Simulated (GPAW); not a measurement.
# O K ELNES/XANES of Ag2O3 (Pn-3m) from DFT

Aim: the near-edge shape at the O K edge of Ag2O3 (Pn-3m), and what the core hole does to it.

Method: X-ray absorption from dipole matrix elements to empty bands, plane-wave PAW PBE, in GPAW 26.7.0.

## 1. Starting point

It takes space group Pn-3m (No. 224, cubic). The conventional cell has a = 4.904 Å, b = 4.904 Å, c = 4.904 Å, α = 90.00°, β = 90.00°, γ = 90.00°. Nearest to Ag lie 6 O at 2.12 Å. O has 4 Ag at 2.12 Å nearest. Farther neighbours and most contacts between anions are not listed.

As a file:

```cif
data_structure
_symmetry_space_group_name_H-M 'Pn-3m:1'
_symmetry_Int_Tables_number 224
_cell_length_a 4.9040
_cell_length_b 4.9040
_cell_length_c 4.9040
_cell_angle_alpha 90.000
_cell_angle_beta 90.000
_cell_angle_gamma 90.000
_cell_volume 117.94
loop_
_atom_site_label
_atom_site_type_symbol
_atom_site_symmetry_multiplicity
_atom_site_Wyckoff_symbol
_atom_site_fract_x
_atom_site_fract_y
_atom_site_fract_z
_atom_site_occupancy
Ag1 Ag 4 b 0.75000 0.25000 0.75000 1
O1 O 6 d 0.00000 0.00000 0.50000 1
```

## 2. Ground state of the crystal

The ground state comes first: it tells whether the system has a gap, which decides how the excited electron is treated.

scf.py reads:

```python
import numpy as np
from ase import Atoms
from ase.parallel import parprint, paropen
from gpaw import GPAW, PW, FermiDirac, Mixer, MixerDif, setup_paths
from gpaw.test import gen
setup_paths.insert(0, '.')
gen('O', name='nch1s', xcname='PBE', corehole=(1, 0, 0), write_xml=True)
from gpaw.mpi import world
world.barrier()

atoms = Atoms('Ag4O6',
    cell=[[4.904, 0, 0],
     [0, 4.904, 0],
     [0, 0, 4.904]],
    scaled_positions=[[0.75, 0.25, 0.75],
     [0.75, 0.75, 0.25],
     [0.25, 0.75, 0.75],
     [0.25, 0.25, 0.25],
     [0, 0, 0.5],
     [0, 0.5, 0.5],
     [0.5, 0.5, 0],
     [0, 0.5, 0],
     [0.5, 0, 0.5],
     [0.5, 0, 0]],
    pbc=True)
atoms.calc = calc = GPAW(legacy_gpaw=True, mode=PW(500), xc='PBE', setups={4: 'nch1s'},
    kpts={'size': (5, 5, 5), 'gamma': True}, occupations=FermiDirac(0.05),
    charge=0, mixer=Mixer(0.1, 5, 50), maxiter=150,
    convergence={'density': 0.0001}, txt='scf.txt')
energy = atoms.get_potential_energy() + calc.get_reference_energy()
ef = calc.get_fermi_level()
out = dict(energy=energy, fermi=ef, forces=atoms.get_forces().tolist())
parprint(f'all-electron energy {energy:.4f} eV, Fermi level {ef:.4f} eV')
ev = np.array([[calc.get_eigenvalues(k, s) for k in range(len(calc.get_ibz_k_points()))] for s in range(calc.get_number_of_spins())])
out['homo'], out['lumo'], out['counts'] = ev[ev < ef].max(), ev[ev > ef].min(), sorted(set((ev < ef).sum((0, 2)).tolist()))
out['filled'] = (ev[:, 0] < ef).sum(1).tolist()
import json
with paropen('out.json', 'w') as f:
    json.dump(out, f)
```

The run is started by

```bash
> OMP_NUM_THREADS=1 mpirun -n 4 gpaw python scf.py
```

Numbers of over 12 decimals in the logs are rounded to 6 here.

Output:

```text
Input parameters:
  convergence: {density: 0.0001}
  kpts: {gamma: True,
         size: (5, 5, 5)}
  maxiter: 150
  mixer: {backend: pulay,
          beta: 0.1,
          method: separate,
          nmaxold: 5,
          weight: 50}
  mode: {ecut: 500.0,
         name: pw}
  occupations: {fixmagmom: False,
                name: fermi-dirac,
                width: 0.05}
  setups: {4: nch1s}
  xc: PBE

Initialize ...

[... PAW data sets ...]

Reference energy: -590636.419336  # eV

Spin-paired calculation

[... convergence settings ...]
Symmetries present (total): 8
  [... symmetry matrices ...]

125 k-points: 5 x 5 x 5 Monkhorst-Pack grid
18 k-points in the irreducible part of the Brillouin zone
       k-points in crystal coordinates                weights
   0:     0.00000000    0.00000000    0.00000000          1/125
   1:     0.00000000    0.00000000    0.20000000          2/125
   2:     0.00000000    0.00000000    0.40000000          2/125
   3:     0.20000000    0.00000000    0.00000000          4/125
   4:     0.20000000    0.00000000    0.20000000          8/125
   5:     0.20000000    0.00000000    0.40000000          8/125
   6:     0.20000000    0.20000000    0.00000000          4/125
   7:     0.20000000    0.20000000    0.20000000          8/125
   8:     0.20000000    0.20000000    0.40000000          8/125
   9:     0.40000000    0.00000000    0.00000000          4/125
          ...
  17:     0.40000000    0.40000000    0.40000000          8/125

Wave functions: Plane wave expansion
  Cutoff energy: 500.000 eV
  Number of coefficients (min, max): 2945, 3028
  Pulay-stress correction: 0.000000 eV/Ang^3 (de/decut=0.000000)
  Using FFTW library
  Wavefunction extrapolation:
    Improved wavefunction reuse through dual PAW basis

Occupation numbers: Fermi-Dirac:
  width: 0.0500  # eV

Eigensolver
   Davidson(niter=2)

Densities:
  Coarse grid: 27*27*27 grid
  Fine grid: 54*54*54 grid
  Total Charge: 0.000000

Density mixing:
  Method: separate
  Backend: pulay
  Linear mixing parameter: 0.1
  old densities: 5
  Width of damping distribution: 1.1
  Damping of long wavelength oscillations: 50

[... Hamiltonian set-up ...]
Number of atoms: 10
Number of atomic orbitals: 72
Number of bands in calculation: 67
Number of valence electrons: 104
Bands to converge: occupied

... initialized

Initializing position-dependent things.

Density initialized from atomic densities
Creating initial wave functions:
  67 bands from LCAO basis set

Positions:
   0 Ag     3.678000    1.226000    3.678000    ( 0.0000,  0.0000,  0.0000)
   1 Ag     3.678000    3.678000    1.226000    ( 0.0000,  0.0000,  0.0000)
   2 Ag     1.226000    3.678000    3.678000    ( 0.0000,  0.0000,  0.0000)
   3 Ag     1.226000    1.226000    1.226000    ( 0.0000,  0.0000,  0.0000)
   4 O      0.000000    0.000000    2.452000    ( 0.0000,  0.0000,  0.0000)
   5 O      0.000000    2.452000    2.452000    ( 0.0000,  0.0000,  0.0000)
   6 O      2.452000    2.452000    0.000000    ( 0.0000,  0.0000,  0.0000)
   7 O      0.000000    2.452000    0.000000    ( 0.0000,  0.0000,  0.0000)
   8 O      2.452000    0.000000    2.452000    ( 0.0000,  0.0000,  0.0000)
   9 O      2.452000    0.000000    0.000000    ( 0.0000,  0.0000,  0.0000)

Unit cell:
           periodic     x           y           z      points  spacing
  1. axis:    yes    4.904000    0.000000    0.000000    27     0.1816
  2. axis:    yes    0.000000    4.904000    0.000000    27     0.1816
  3. axis:    yes    0.000000    0.000000    4.904000    27     0.1816

  Lengths:   4.904000   4.904000   4.904000
  Angles:   90.000000  90.000000  90.000000

Effective grid spacing dv^(1/3) = 0.1816

iter:   1   -50.966134
iter:   2   -41.482151   -1.32  -1.12
iter:   3   -37.573291   -1.21  -1.29
iter:   4   -37.583839   -2.84  -1.66
iter:   5   -37.411170   -2.92  -1.70
iter:   6   -37.372751   -3.45  -2.39
iter:   7   -37.370070c  -4.11  -2.62
iter:   8   -37.368862c  -4.52  -3.08
iter:   9   -37.369129c  -5.31  -3.17
iter:  10   -37.369022c  -6.12  -3.69
iter:  11   -37.369024c  -7.84c -4.14c

Converged after 11 iterations.

Dipole moment: (0.000000, -0.000000, 0.000000) |e|*Ang

Energy contributions relative to reference atoms: (reference = -590636.419336)

Kinetic:        +55.678889
Potential:      -53.233182
External:        +0.000000
XC:             -40.311998
Entropy (-ST):   -0.076202
Local:           +0.535368
SIC:             +0.000000
--------------------------
Free energy:    -37.407125
Extrapolated:   -37.369024

Showing only first 2 kpts
 Kpt  Band  Eigenvalues  Occupancy
  0    50      7.06984    0.00001
  0    51      7.06984    0.00001
  0    52      7.06984    0.00001
  0    53      7.16010    0.00000

  1    50      6.59890    0.10722
  1    51      6.92922    0.00015
  1    52      6.96652    0.00007
  1    53      6.96652    0.00007

Fermi level: 6.45535

No gap
No difference between direct/indirect transitions

Forces in eV/Ang:
  0 Ag    0.00236   -0.00236    0.00236
  1 Ag    0.00236    0.00236   -0.00236
  2 Ag   -0.00236    0.00236    0.00236
  3 Ag   -0.00236   -0.00236   -0.00236
  4 O     0.00000    0.00000    0.00000
  5 O     0.00000    0.00000    0.00000
  6 O     0.00000    0.00000    0.00000
  7 O     0.00000    0.00000    0.00000
  8 O     0.00000    0.00000    0.00000
  9 O     0.00000    0.00000    0.00000
Scalar-relativistic atomic PBE calculation for O (Oxygen, Z=8)
Core hole in 1s state (1s occupation: 2.0)
300 radial gridpoints.
|------------------------------------------------|
|------------------------------------------------|
[... the atom generator's iteration count ...]

Energy contributions:
-------------------------
Kinetic:      +74.889487
XC:            -8.275248
Potential:   -141.614183
-------------------------
Total:        -74.999944

state      eigenvalue         ekin         rmax
-----------------------------------------------
1s^2.0 :   -18.913699    29.145489        0.129
2s^2.0 :    -0.880545     3.220963        0.871
2p^4.0 :    -0.331818     2.539146        0.819
-----------------------------------------------
(units: Bohr and Hartree)

Generating PAW setup
Kinetic energy of the core from tauc = 58.337696
Cutoffs:
rc(s)=1.300
rc(p)=1.130
rc(d)=1.170
rc(vbar)=1.300
rc(comp)=1.260
rc(nct)=1.300

Kinetic energy of the core states: 58.290978
Charge: 0.0
Core electrons: 2.0
Valence electrons: 6.0
Pseudo-core charge: 0.000736
Shape function alpha=6.299
Pseudo-electron charge 5.680117
state    eigenvalue         norm
--------------------------------
2s(2) :    -0.880545     1.081993
*s    :     0.119455
2p(4) :    -0.331818     0.878848
*p    :     0.668182
*d    :     0.000000
--------------------------------

Diagonalizing with gridspacing h=0.050

state   all-electron     PAW
-------------------------------
2s:      -0.880545    -0.881653
2p:      -0.331818    -0.335594
*d:                    0.049820
*f:                    0.077145
-------------------------------
all-electron energy -590673.7884 eV, Fermi level 6.4553 eV
```

Wall time 22 s (4 MPI ranks of Arm Neoverse V2, shared host); peak memory 0.25 GiB.

The mesh shows no gap, so the system is treated as a metal and the core electron is put at the Fermi level (neutral cell).

## 3. Spectrum without a core hole, O atom 5

Without a hole the spectrum is the empty density of states of the right symmetry on the absorber, weighted by matrix elements. It needs only the small cell and serves as the baseline. The data set with a hole of occupation 0 only carries the core orbital.

The absorber has 4 Ag at 2.12 Å (tetrahedral, site symmetry -42m).

xas.py reads:

```python
import numpy as np
from ase import Atoms
from ase.parallel import parprint, paropen
from gpaw import GPAW, PW, FermiDirac, Mixer, MixerDif, setup_paths
from gpaw.test import gen
setup_paths.insert(0, '.')
gen('O', name='nch1s', xcname='PBE', corehole=(1, 0, 0), write_xml=True)
from gpaw.mpi import world
world.barrier()

atoms = Atoms('Ag4O6',
    cell=[[4.904, 0, 0],
     [0, 4.904, 0],
     [0, 0, 4.904]],
    scaled_positions=[[0.75, 0.25, 0.75],
     [0.75, 0.75, 0.25],
     [0.25, 0.75, 0.75],
     [0.25, 0.25, 0.25],
     [0, 0, 0.5],
     [0, 0.5, 0.5],
     [0.5, 0.5, 0],
     [0, 0.5, 0],
     [0.5, 0, 0.5],
     [0.5, 0, 0]],
    pbc=True)
atoms.calc = calc = GPAW(legacy_gpaw=True, mode=PW(500), xc='PBE', setups={4: 'nch1s'},
    kpts={'size': (7, 7, 7), 'gamma': True}, occupations=FermiDirac(0.1),
    charge=0, mixer=Mixer(0.1, 5, 50), maxiter=150,
    convergence={'density': 0.0001}, txt='scf.txt')
energy = atoms.get_potential_energy() + calc.get_reference_energy()
ef = calc.get_fermi_level()
out = dict(energy=energy, fermi=ef, forces=atoms.get_forces().tolist())
parprint(f'all-electron energy {energy:.4f} eV, Fermi level {ef:.4f} eV')
ev = np.array([[calc.get_eigenvalues(k, s) for k in range(len(calc.get_ibz_k_points()))] for s in range(calc.get_number_of_spins())])
out['homo'], out['lumo'], out['counts'] = ev[ev < ef].max(), ev[ev > ef].min(), sorted(set((ev < ef).sum((0, 2)).tolist()))
out['filled'] = (ev[:, 0] < ef).sum(1).tolist()

from ase.units import Ha
from gpaw.xas import dipole_matrix_elements
nb = int(calc.get_number_of_electrons() / 2) + 73
top, nb = nb, nb + 8 + nb // 12
nscf = calc.fixed_density(kpts={'size': (4, 4, 4), 'gamma': True}, nbands=nb,
    convergence={'bands': top, 'eigenstates': 1e-5}, maxiter=60, txt='nscf.txt')
cell = atoms.cell.array
ops = [cell.T @ U.T @ np.linalg.inv(cell.T) for U in nscf.wfs.kd.symmetry.op_scc]
E = np.arange(-25, 34, 0.1)
fwhm = np.interp(E, [4, 25], [0.9, 3.5])
Y, X, zero, highest = 0, 0, 1e9, 1e9
for spin in range(nscf.get_number_of_spins()):
    wfs = nscf.wfs
    A = dipole_matrix_elements(wfs.setups[4])
    eps = np.zeros((wfs.kd.nibzkpts, nb))
    d = np.zeros((3, A.shape[1], wfs.kd.nibzkpts, nb), complex)
    for kpt in wfs.kpt_u:
        if kpt.s == spin and 4 in kpt.P_ani:
            eps[kpt.k] = kpt.eps_n * Ha
            d[:, :, kpt.k] = (kpt.weight * wfs.nspins / 2) ** 0.5 * np.inner(A, kpt.P_ani[4])
    world.sum(eps)
    world.sum(d)
    T = np.einsum('amkn,bmkn->abkn', d, d.conj()).real
    T = sum(np.einsum('ai,ijkn,bj->abkn', R, T, R) for R in ops) / len(ops)
    empty = eps > ef
    zero, highest = min(zero, eps[empty].min()), min(highest, eps[:, top - 1].min())
    lines = [(eps, T, empty)] if spin == 0 else lines + [(eps, T, empty)]
for eps, T, empty in lines:
    f = np.einsum('aakn->akn', T).reshape(3, -1)
    x = eps.ravel() - zero
    w = np.interp(x, E, fwhm) / 2.35482
    g = np.exp(-0.5 * ((E[:, None] - x) / w) ** 2) / (w * (2 * np.pi) ** 0.5)
    Y = Y + (f * empty.ravel()) @ g.T
    X = X + (f * ~empty.ravel()) @ g.T
out.update(E=E.round(2).tolist(), xas=Y.tolist(), xes=X.tolist(), zero=zero, valid=highest - zero, nk=len(eps), nb=nb)
for i in range(0, len(E), 10):
    parprint(f'{E[i]:7.2f}', *(f'{v:10.3e}' for v in Y[:, i]))
import json
with paropen('out.json', 'w') as f:
    json.dump(out, f)
```

The run is started by

```bash
> OMP_NUM_THREADS=1 mpirun -n 4 gpaw python xas.py
```

Output:

```text
Input parameters:
  convergence: {density: 0.0001}
  kpts: {gamma: True,
         size: (7, 7, 7)}
  maxiter: 150
  mixer: {backend: pulay,
          beta: 0.1,
          method: separate,
          nmaxold: 5,
          weight: 50}
  mode: {ecut: 500.0,
         name: pw}
  occupations: {fixmagmom: False,
                name: fermi-dirac,
                width: 0.1}
  setups: {4: nch1s}
  xc: PBE

Initialize ...

[...]
*p    :     0.668182
*d    :     0.000000
--------------------------------

Diagonalizing with gridspacing h=0.050

state   all-electron     PAW
-------------------------------
2s:      -0.880545    -0.881653
2p:      -0.331818    -0.335594
*d:                    0.049820
*f:                    0.077145
-------------------------------
all-electron energy -590673.8234 eV, Fermi level 6.4454 eV
[...]
32.00  3.536e-05  3.536e-05  4.118e-05
  33.00  3.639e-05  3.639e-05  4.615e-05
[key lines of the parts left out:]
Converged after 14 iterations.
Dipole moment: (0.000000, 0.000000, -0.000000) |e|*Ang
Free energy:    -37.517023
Fermi level: 6.44541
```

It took 87 s on 4 MPI ranks; peak memory 0.35 GiB; 5.8 min of CPU time.

The O K spectrum, O atom 5, no core hole (energy from the lowest empty level; intensity scaled to a mean of 1 over the first 20 eV):

| E (eV) | intensity |
| --- | --- |
| -2.0 | 0.00 |
| -1.4 | 0.00 |
| -0.8 | 0.18 |
| -0.2 | 2.86 |
| 0.4 | 7.00 |
| 1.0 | 2.19 |
| 1.6 | 0.07 |
| 2.2 | 0.00 |
| 2.8 | 0.03 |
| 3.4 | 0.14 |
| 4.0 | 0.45 |
| 4.6 | 0.87 |
| 5.2 | 0.87 |
| 5.8 | 0.39 |
| 6.4 | 0.25 |
| 7.0 | 0.55 |
| 7.6 | 1.03 |
| 8.2 | 1.41 |
| 8.8 | 1.54 |
| 9.4 | 1.31 |
| 10.0 | 0.88 |
| 10.6 | 0.61 |
| 11.2 | 0.55 |
| 11.8 | 0.60 |
| 12.4 | 0.69 |
| 13.0 | 0.79 |
| 13.6 | 0.87 |
| 14.2 | 0.93 |
| 14.8 | 1.00 |
| 15.4 | 1.09 |
| 16.0 | 1.19 |
| 16.6 | 1.22 |
| 17.2 | 1.13 |
| 17.8 | 0.97 |
| 18.4 | 0.83 |
| 19.0 | 0.75 |
| 19.6 | 0.70 |
| 20.2 | 0.64 |
| 20.8 | 0.57 |
| 21.4 | 0.55 |
| 22.0 | 0.61 |
| 22.6 | 0.73 |
| 23.2 | 0.87 |
| 23.8 | 0.99 |
| 24.4 | 1.07 |
| 25.0 | 1.10 |
| 25.6 | 1.08 |
| 26.2 | 1.03 |
| 26.8 | 0.95 |
| 27.4 | 0.85 |
| 28.0 | 0.74 |
| 28.6 | 0.64 |
| 29.2 | 0.55 |
| 29.8 | 0.49 |
| 30.4 | 0.45 |
| 31.0 | 0.44 |
| 31.6 | 0.44 |

Main maxima below 24 eV (height): 0.4 eV (7.00), 4.9 eV (0.97), 8.7 eV (1.54) and 16.5 eV (1.23). A K edge sees empty p states on the absorber.

The same matrix elements for filled bands give the O K emission of O atom 5 (ground-state approximation; energy from the lowest empty level, largest value 1):

| E (eV) | emission |
| --- | --- |
| -24.00 | 0.00 |
| -23.25 | 0.00 |
| -22.50 | 0.00 |
| -21.75 | 0.00 |
| -21.00 | 0.00 |
| -20.25 | 0.00 |
| -19.50 | 0.00 |
| -18.75 | 0.00 |
| -18.00 | 0.00 |
| -17.25 | 0.00 |
| -16.50 | 0.00 |
| -15.75 | 0.00 |
| -15.00 | 0.00 |
| -14.25 | 0.00 |
| -13.50 | 0.00 |
| -12.75 | 0.00 |
| -12.00 | 0.00 |
| -11.25 | 0.00 |
| -10.50 | 0.00 |
| -9.75 | 0.00 |
| -9.00 | 0.00 |
| -8.25 | 0.07 |
| -7.50 | 0.41 |
| -6.75 | 0.69 |
| -6.00 | 0.56 |
| -5.25 | 0.53 |
| -4.50 | 0.38 |
| -3.75 | 0.47 |
| -3.00 | 0.96 |
| -2.25 | 0.65 |
| -1.50 | 0.52 |
| -0.75 | 0.48 |
| 0.00 | 0.36 |
| 0.75 | 0.02 |
| 1.50 | 0.00 |
| 2.25 | 0.00 |
| 3.00 | 0.00 |

Emission maxima: -6.6 eV (0.69), -2.8 eV (1.00) and -1.2 eV (0.54).

## 4. Supercell without a hole, the energy reference

The photon energy needs a difference of total energies, so the cell and mesh of the coming hole run are first run without a hole.

scf.py: that of step 2 with these lines changed.

```diff
@@ -10,19 +10,29 @@
 
-atoms = Atoms('Ag4O6',
-    cell=[[4.904, 0, 0],
-     [0, 4.904, 0],
-     [0, 0, 4.904]],
-    scaled_positions=[[0.75, 0.25, 0.75],
-     [0.75, 0.75, 0.25],
-     [0.25, 0.75, 0.75],
-     [0.25, 0.25, 0.25],
+atoms = Atoms('Ag8O12',
+    cell=[[4.904, 0, 4.904],
+     [0, 4.904, 4.904],
+     [0, -4.904, 4.904]],
+    scaled_positions=[[0.75, 0.125, 0.875],
+     [0.75, 0.625, 0.375],
+     [0.75, 0.125, 0.375],
+     [0.75, 0.625, 0.875],
+     [0.25, 0.625, 0.875],
+     [0.25, 0.125, 0.375],
+     [0.25, 0.125, 0.875],
+     [0.25, 0.625, 0.375],
+     [0, 0.25, 0.25],
+     [0, 0.75, 0.75],
+     [0, 0.5, 0],
      [0, 0, 0.5],
-     [0, 0.5, 0.5],
+     [0.5, 0, 0.5],
      [0.5, 0.5, 0],
-     [0, 0.5, 0],
-     [0.5, 0, 0.5],
-     [0.5, 0, 0]],
+     [0, 0.25, 0.75],
+     [0, 0.75, 0.25],
+     [0.5, 0, 0],
+     [0.5, 0.5, 0.5],
+     [0.5, 0.75, 0.75],
+     [0.5, 0.25, 0.25]],
     pbc=True)
-atoms.calc = calc = GPAW(legacy_gpaw=True, mode=PW(500), xc='PBE', setups={4: 'nch1s'},
-    kpts={'size': (5, 5, 5), 'gamma': True}, occupations=FermiDirac(0.05),
+atoms.calc = calc = GPAW(legacy_gpaw=True, mode=PW(500), xc='PBE', setups={8: 'nch1s'},
+    kpts={'size': (4, 4, 4), 'gamma': True}, occupations=FermiDirac(0.1),
     charge=0, mixer=Mixer(0.1, 5, 50), maxiter=150,
```

The run is started by

```bash
> OMP_NUM_THREADS=1 mpirun -n 4 gpaw python scf.py
```

Output:

```text
Input parameters:
  convergence: {density: 0.0001}
  kpts: {gamma: True,
         size: (4, 4, 4)}
  maxiter: 150
  mixer: {backend: pulay,
          beta: 0.1,
          method: separate,
          nmaxold: 5,
          weight: 50}
  mode: {ecut: 500.0,
         name: pw}
  occupations: {fixmagmom: False,
                name: fermi-dirac,
                width: 0.1}
  setups: {8: nch1s}
  xc: PBE

Initialize ...

[...]
2s(2) :    -0.880545     1.081993
*s    :     0.119455
2p(4) :    -0.331818     0.878848
*p    :     0.668182
*d    :     0.000000
--------------------------------

Diagonalizing with gridspacing h=0.050

state   all-electron     PAW
-------------------------------
2s:      -0.880545    -0.881653
2p:      -0.331818    -0.335594
*d:                    0.049820
*f:                    0.077145
-------------------------------
all-electron energy -1181347.6620 eV, Fermi level 6.4406 eV
[key lines of the parts left out:]
Converged after 14 iterations.
Dipole moment: (-0.000000, -34.388457, -0.000011) |e|*Ang
Free energy:    -75.048473
Fermi level: 6.44062
```

It took 2.1 min on 4 MPI ranks; peak memory 0.44 GiB; 8.4 min of CPU time.

Reference energy: -1181347.662 eV with the cores included.

(Continued in part 2 of 3.)

[Banner, clock and machine lines of the logs are left out without a mark of their own.]

[Logs are printed without paths, hosts, clocks, repeated set-up lines and the standing remarks that a program may print on its own settings, such as how far it seeks lower states.]

[Hosts, paths, dates, database ids (printed as entryN), source tags and the programs' standing remarks are cut or masked in the printed files.]

[Lists of maxima count a maximum above −3 eV only where it reaches 4 % of the highest in the window and stands out from its surroundings by 2 % of it (1.5 % where it reaches 55 %); shoulders and weaker maxima are passed over, and of the rest the first, up to two pre-edge ones and the few strongest are named.]
